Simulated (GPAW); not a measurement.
# MgSe (Fm-3m): the Se K absorption edge, part 2 of 2

Aim: the near-edge shape at the Se K edge of MgSe (Fm-3m), and what the core hole does to it.

GPAW 26.7.0; X-ray absorption from dipole matrix elements to empty bands, plane-wave PAW revPBE.

So far. Step 3 (Spectrum without a core hole, Se atom 1): Main maxima below 30 eV (height): 7.2 eV (1.78), 17.2 eV (1.37), 22.8 eV (0.82) and 29.6 eV (0.96). A K edge sees empty p states on the absorber. Step 5 (Spectrum with FCH, Se atom 1): Main maxima below 28 eV (height): 6.6 eV (1.79) and 15.8 eV (1.17). 

The database entry behind the starting cell differs from later determinations by our own check (0.1 to 0.3 % short, probably kX units), so it need not match the best structure at ambient conditions.

### 8. Supercell without a hole, the energy reference

The cell, mesh and cutoff change for the next run, so it gets a reference energy of its own.

The input, scf.py:

```python
import numpy as np
from ase import Atoms
from ase.parallel import parprint, paropen
from gpaw import GPAW, PW, FermiDirac, Mixer, MixerDif, setup_paths
from gpaw.test import gen
setup_paths.insert(0, '.')
gen('Se', name='nch1s', xcname='revPBE', corehole=(1, 0, 0), write_xml=True)
from gpaw.mpi import world
world.barrier()

atoms = Atoms('Se4Mg4',
    cell=[[0, -5.451, 0],
     [-5.451, 0, 0],
     [0, 0, -5.451]],
    scaled_positions=[[0.5, 0.5, 0.5],
     [0, 0.5, 0],
     [0.5, 0, 0],
     [0, 0, 0.5],
     [0, 0, 0],
     [0.5, 0, 0.5],
     [0, 0.5, 0.5],
     [0.5, 0.5, 0]],
    pbc=True)
atoms.calc = calc = GPAW(legacy_gpaw=True, mode=PW(200, force_complex_dtype=True), xc='revPBE', setups={0: 'nch1s'},
    kpts={'size': (4, 4, 4), 'gamma': True}, occupations=FermiDirac(0.02),
    charge=0, mixer=Mixer(0.1, 5, 50), maxiter=150,
    convergence={'density': 0.0001, 'eigenstates': 1e-6}, txt='scf.txt')
energy = atoms.get_potential_energy() + calc.get_reference_energy()
ef = calc.get_fermi_level()
out = dict(energy=energy, fermi=ef, forces=atoms.get_forces().tolist())
parprint(f'all-electron energy {energy:.4f} eV, Fermi level {ef:.4f} eV')
ev = np.array([[calc.get_eigenvalues(k, s) for k in range(len(calc.get_ibz_k_points()))] for s in range(calc.get_number_of_spins())])
out['homo'], out['lumo'], out['counts'] = ev[ev < ef].max(), ev[ev > ef].min(), sorted(set((ev < ef).sum((0, 2)).tolist()))
out['filled'] = (ev[:, 0] < ef).sum(1).tolist()
import json
with paropen('out.json', 'w') as f:
    json.dump(out, f)
```

Launch:

```
$ OMP_NUM_THREADS=1 mpirun -n 4 gpaw python scf.py
```

It took 5.7 s on 4 MPI ranks of Intel Xeon Platinum 8488C (Sapphire Rapids), shared host; peak memory 0.17 GiB.

The run finished; it serves as a test, and its numbers are not taken as the result.

### 9. Spectrum with FCH, Se atom 1

This attempt departs from the first core-hole run: cutoff (eV) to 200.

The input, xas.py:

```python
import numpy as np
from ase import Atoms
from ase.parallel import parprint, paropen
from gpaw import GPAW, PW, FermiDirac, Mixer, MixerDif, setup_paths
from gpaw.test import gen
setup_paths.insert(0, '.')
gen('Se', name='fch1s', xcname='revPBE', corehole=(1, 0, 1), write_xml=True)
from gpaw.mpi import world
world.barrier()

atoms = Atoms('Se4Mg4',
    cell=[[0, -5.451, 0],
     [-5.451, 0, 0],
     [0, 0, -5.451]],
    scaled_positions=[[0.5, 0.5, 0.5],
     [0, 0.5, 0],
     [0.5, 0, 0],
     [0, 0, 0.5],
     [0, 0, 0],
     [0.5, 0, 0.5],
     [0, 0.5, 0.5],
     [0.5, 0.5, 0]],
    pbc=True)
atoms.calc = calc = GPAW(legacy_gpaw=True, mode=PW(200, force_complex_dtype=True), xc='revPBE', setups={0: 'fch1s'},
    kpts={'size': (4, 4, 4), 'gamma': True}, occupations=FermiDirac(0.02),
    charge=0, mixer=Mixer(0.1, 5, 50), maxiter=150,
    convergence={'density': 0.0001, 'eigenstates': 1e-6}, txt='scf.txt')
energy = atoms.get_potential_energy() + calc.get_reference_energy()
ef = calc.get_fermi_level()
out = dict(energy=energy, fermi=ef, forces=atoms.get_forces().tolist())
parprint(f'all-electron energy {energy:.4f} eV, Fermi level {ef:.4f} eV')
ev = np.array([[calc.get_eigenvalues(k, s) for k in range(len(calc.get_ibz_k_points()))] for s in range(calc.get_number_of_spins())])
out['homo'], out['lumo'], out['counts'] = ev[ev < ef].max(), ev[ev > ef].min(), sorted(set((ev < ef).sum((0, 2)).tolist()))
out['filled'] = (ev[:, 0] < ef).sum(1).tolist()

from ase.units import Ha
from gpaw.xas import dipole_matrix_elements
nb = int(calc.get_number_of_electrons() / 2) + 99
top, nb = nb, nb + 8 + nb // 12
nscf = calc.fixed_density(kpts={'size': (3, 3, 3), 'gamma': True}, nbands=nb,
    convergence={'bands': top, 'eigenstates': 5e-3}, maxiter=60, txt='nscf.txt')
cell = atoms.cell.array
ops = [cell.T @ U.T @ np.linalg.inv(cell.T) for U in nscf.wfs.kd.symmetry.op_scc]
filled = [32]  # bands filled in the ground state, by spin
E = np.arange(-6, 34, 0.1)
fwhm = np.interp(E, [4, 25], [2.33, 3.5])
Y, X, zero, highest = 0, 0, 1e9, 1e9
for spin in range(nscf.get_number_of_spins()):
    wfs = nscf.wfs
    mine = wfs.bd.get_slice()  # this rank's bands
    A = dipole_matrix_elements(wfs.setups[0])
    eps = np.zeros((wfs.kd.nibzkpts, nb))
    d = np.zeros((3, A.shape[1], wfs.kd.nibzkpts, nb), complex)
    for kpt in wfs.kpt_u:
        if kpt.s == spin and 0 in kpt.P_ani:
            eps[kpt.k, mine] = kpt.eps_n * Ha
            d[:, :, kpt.k, mine] = (kpt.weight * wfs.nspins / 2) ** 0.5 * np.inner(A, kpt.P_ani[0])
    world.sum(eps)
    world.sum(d)
    T = np.einsum('amkn,bmkn->abkn', d, d.conj()).real
    T = sum(np.einsum('ai,ijkn,bj->abkn', R, T, R) for R in ops) / len(ops)
    empty = np.ones_like(eps, bool) & (np.arange(nb) >= filled[spin])
    zero, highest = min(zero, eps[empty].min()), min(highest, eps[:, top - 1].min())
    lines = [(eps, T, empty)] if spin == 0 else lines + [(eps, T, empty)]
for eps, T, empty in lines:
    f = np.einsum('aakn->akn', T).reshape(3, -1)
    x = eps.ravel() - zero
    w = np.interp(x, E, fwhm) / 2.35482
    g = np.exp(-0.5 * ((E[:, None] - x) / w) ** 2) / (w * (2 * np.pi) ** 0.5)
    Y = Y + (f * empty.ravel()) @ g.T
    X = X + (f * ~empty.ravel()) @ g.T
out.update(E=E.round(2).tolist(), xas=Y.tolist(), xes=X.tolist(), zero=zero, valid=highest - zero, nk=len(eps), nb=nb)
for i in range(0, len(E), 10):
    parprint(f'{E[i]:7.2f}', *(f'{v:10.3e}' for v in Y[:, i]))
import json
with paropen('out.json', 'w') as f:
    json.dump(out, f)
```

Launch:

```
$ OMP_NUM_THREADS=1 mpirun -n 4 gpaw python xas.py
```

Wall time 7.8 s (4 MPI ranks); peak memory 0.19 GiB; 30 s of CPU time.

The run finished. A setting was moved off its sound value on purpose, so it serves as a test and not as the result.

The fault put into the input: the cutoff is far too low.

This run also has another mesh (3×3×3 against 4×4×4), so the 12 % r.m.s. difference can't be laid on the changed setting alone. The highest intensity below 24 eV goes from 6.6 eV (1.79) to 6.8 eV (1.96).

```tsv
E (eV)	first run	this run
-2.0	0.00	0.00
-0.5	0.03	0.03
1.0	0.27	0.27
2.5	0.75	0.75
4.0	1.15	1.21
5.5	1.61	1.49
7.0	1.77	1.94
8.5	1.31	1.22
10.0	0.89	0.88
11.5	0.68	0.79
13.0	0.68	0.65
14.5	0.98	0.78
16.0	1.16	1.33
17.5	1.01	1.18
19.0	0.86	0.66
20.5	0.73	0.62
22.0	0.74	0.80
23.5	0.72	0.91
25.0	0.75	0.76
26.5	0.82	0.65
28.0	0.86	0.81
```

### 10. What the core hole does

Both curves are counted from their own zero, so only the shift of weight within the empty states shows.

```tsv
E (eV)	no hole	FCH
-2.0	0.00	0.00
-1.0	0.01	0.01
0.0	0.04	0.08
1.0	0.17	0.27
2.0	0.45	0.59
3.0	0.77	0.89
4.0	0.98	1.15
5.0	1.09	1.46
6.0	1.42	1.73
7.0	1.78	1.77
8.0	1.60	1.49
9.0	1.31	1.14
10.0	1.22	0.89
11.0	1.08	0.73
12.0	0.87	0.65
13.0	0.71	0.68
14.0	0.63	0.86
15.0	0.77	1.09
16.0	1.13	1.16
17.0	1.37	1.07
18.0	1.23	0.96
19.0	0.91	0.86
20.0	0.71	0.76
21.0	0.71	0.73
22.0	0.79	0.74
23.0	0.82	0.73
24.0	0.74	0.72
25.0	0.63	0.75
26.0	0.60	0.80
27.0	0.68	0.83
28.0	0.83	0.86
29.0	0.94	0.90
```

With each curve scaled to its own mean, the area from −2 to 6 eV with the hole is 5.3 against 4.2, and the centre of weight from −1 to 20 eV moves by -0.5 eV: the hole pulls the absorber's empty states down.

### 11. What came out

- absorber and edge: Se K, atom 1 of the ground-state input (counted from 1)
- surroundings: 6 Mg at 2.73 Å (octahedral, site symmetry m-3m)
- highest intensity below 24 eV: 6.6 eV above the zero, height 1.79

**Reading.** The Se K edge of atom 1, with 6 Mg at 2.73 Å (octahedral, site symmetry m-3m), has its highest intensity of the first 24 eV at 6.6 eV above the zero, 1.8 times the mean level of the first 20 eV (Gaussian full width 2.33 eV up to 4 eV, rising linearly to 3.5 eV at 25 eV). With each curve scaled to its own mean, the area from −2 to 6 eV with the hole is 5.3 against 4.2, and the centre of weight from −1 to 20 eV moves by -0.5 eV: the hole pulls the absorber's empty states down. A cell with holes 3.9 Å apart changes the curve by 12 % r.m.s. (12 % after the best shift). The script folds with a Gaussian, whereas the core hole's own line is a Lorentzian, so the onset is too steep and the first peak too high. The holes are only 5.5 Å apart, so the shape is probably not converged with cell size; no larger cell was run here. The structure is a published determination, not relaxed.

[Logs are printed without paths, hosts, clocks, repeated set-up lines and the standing remarks that a program may print on its own settings, such as how far it seeks lower states.]

[Hosts, paths, dates, database ids (printed as entryN), source tags and the programs' standing remarks are cut or masked in the printed files.]

[Lists of maxima count a maximum above −3 eV only where it reaches 4 % of the highest in the window and stands out from its surroundings by 2 % of it (1.5 % where it reaches 55 %); shoulders and weaker maxima are passed over, and of the rest the first, up to two pre-edge ones and the few strongest are named.]
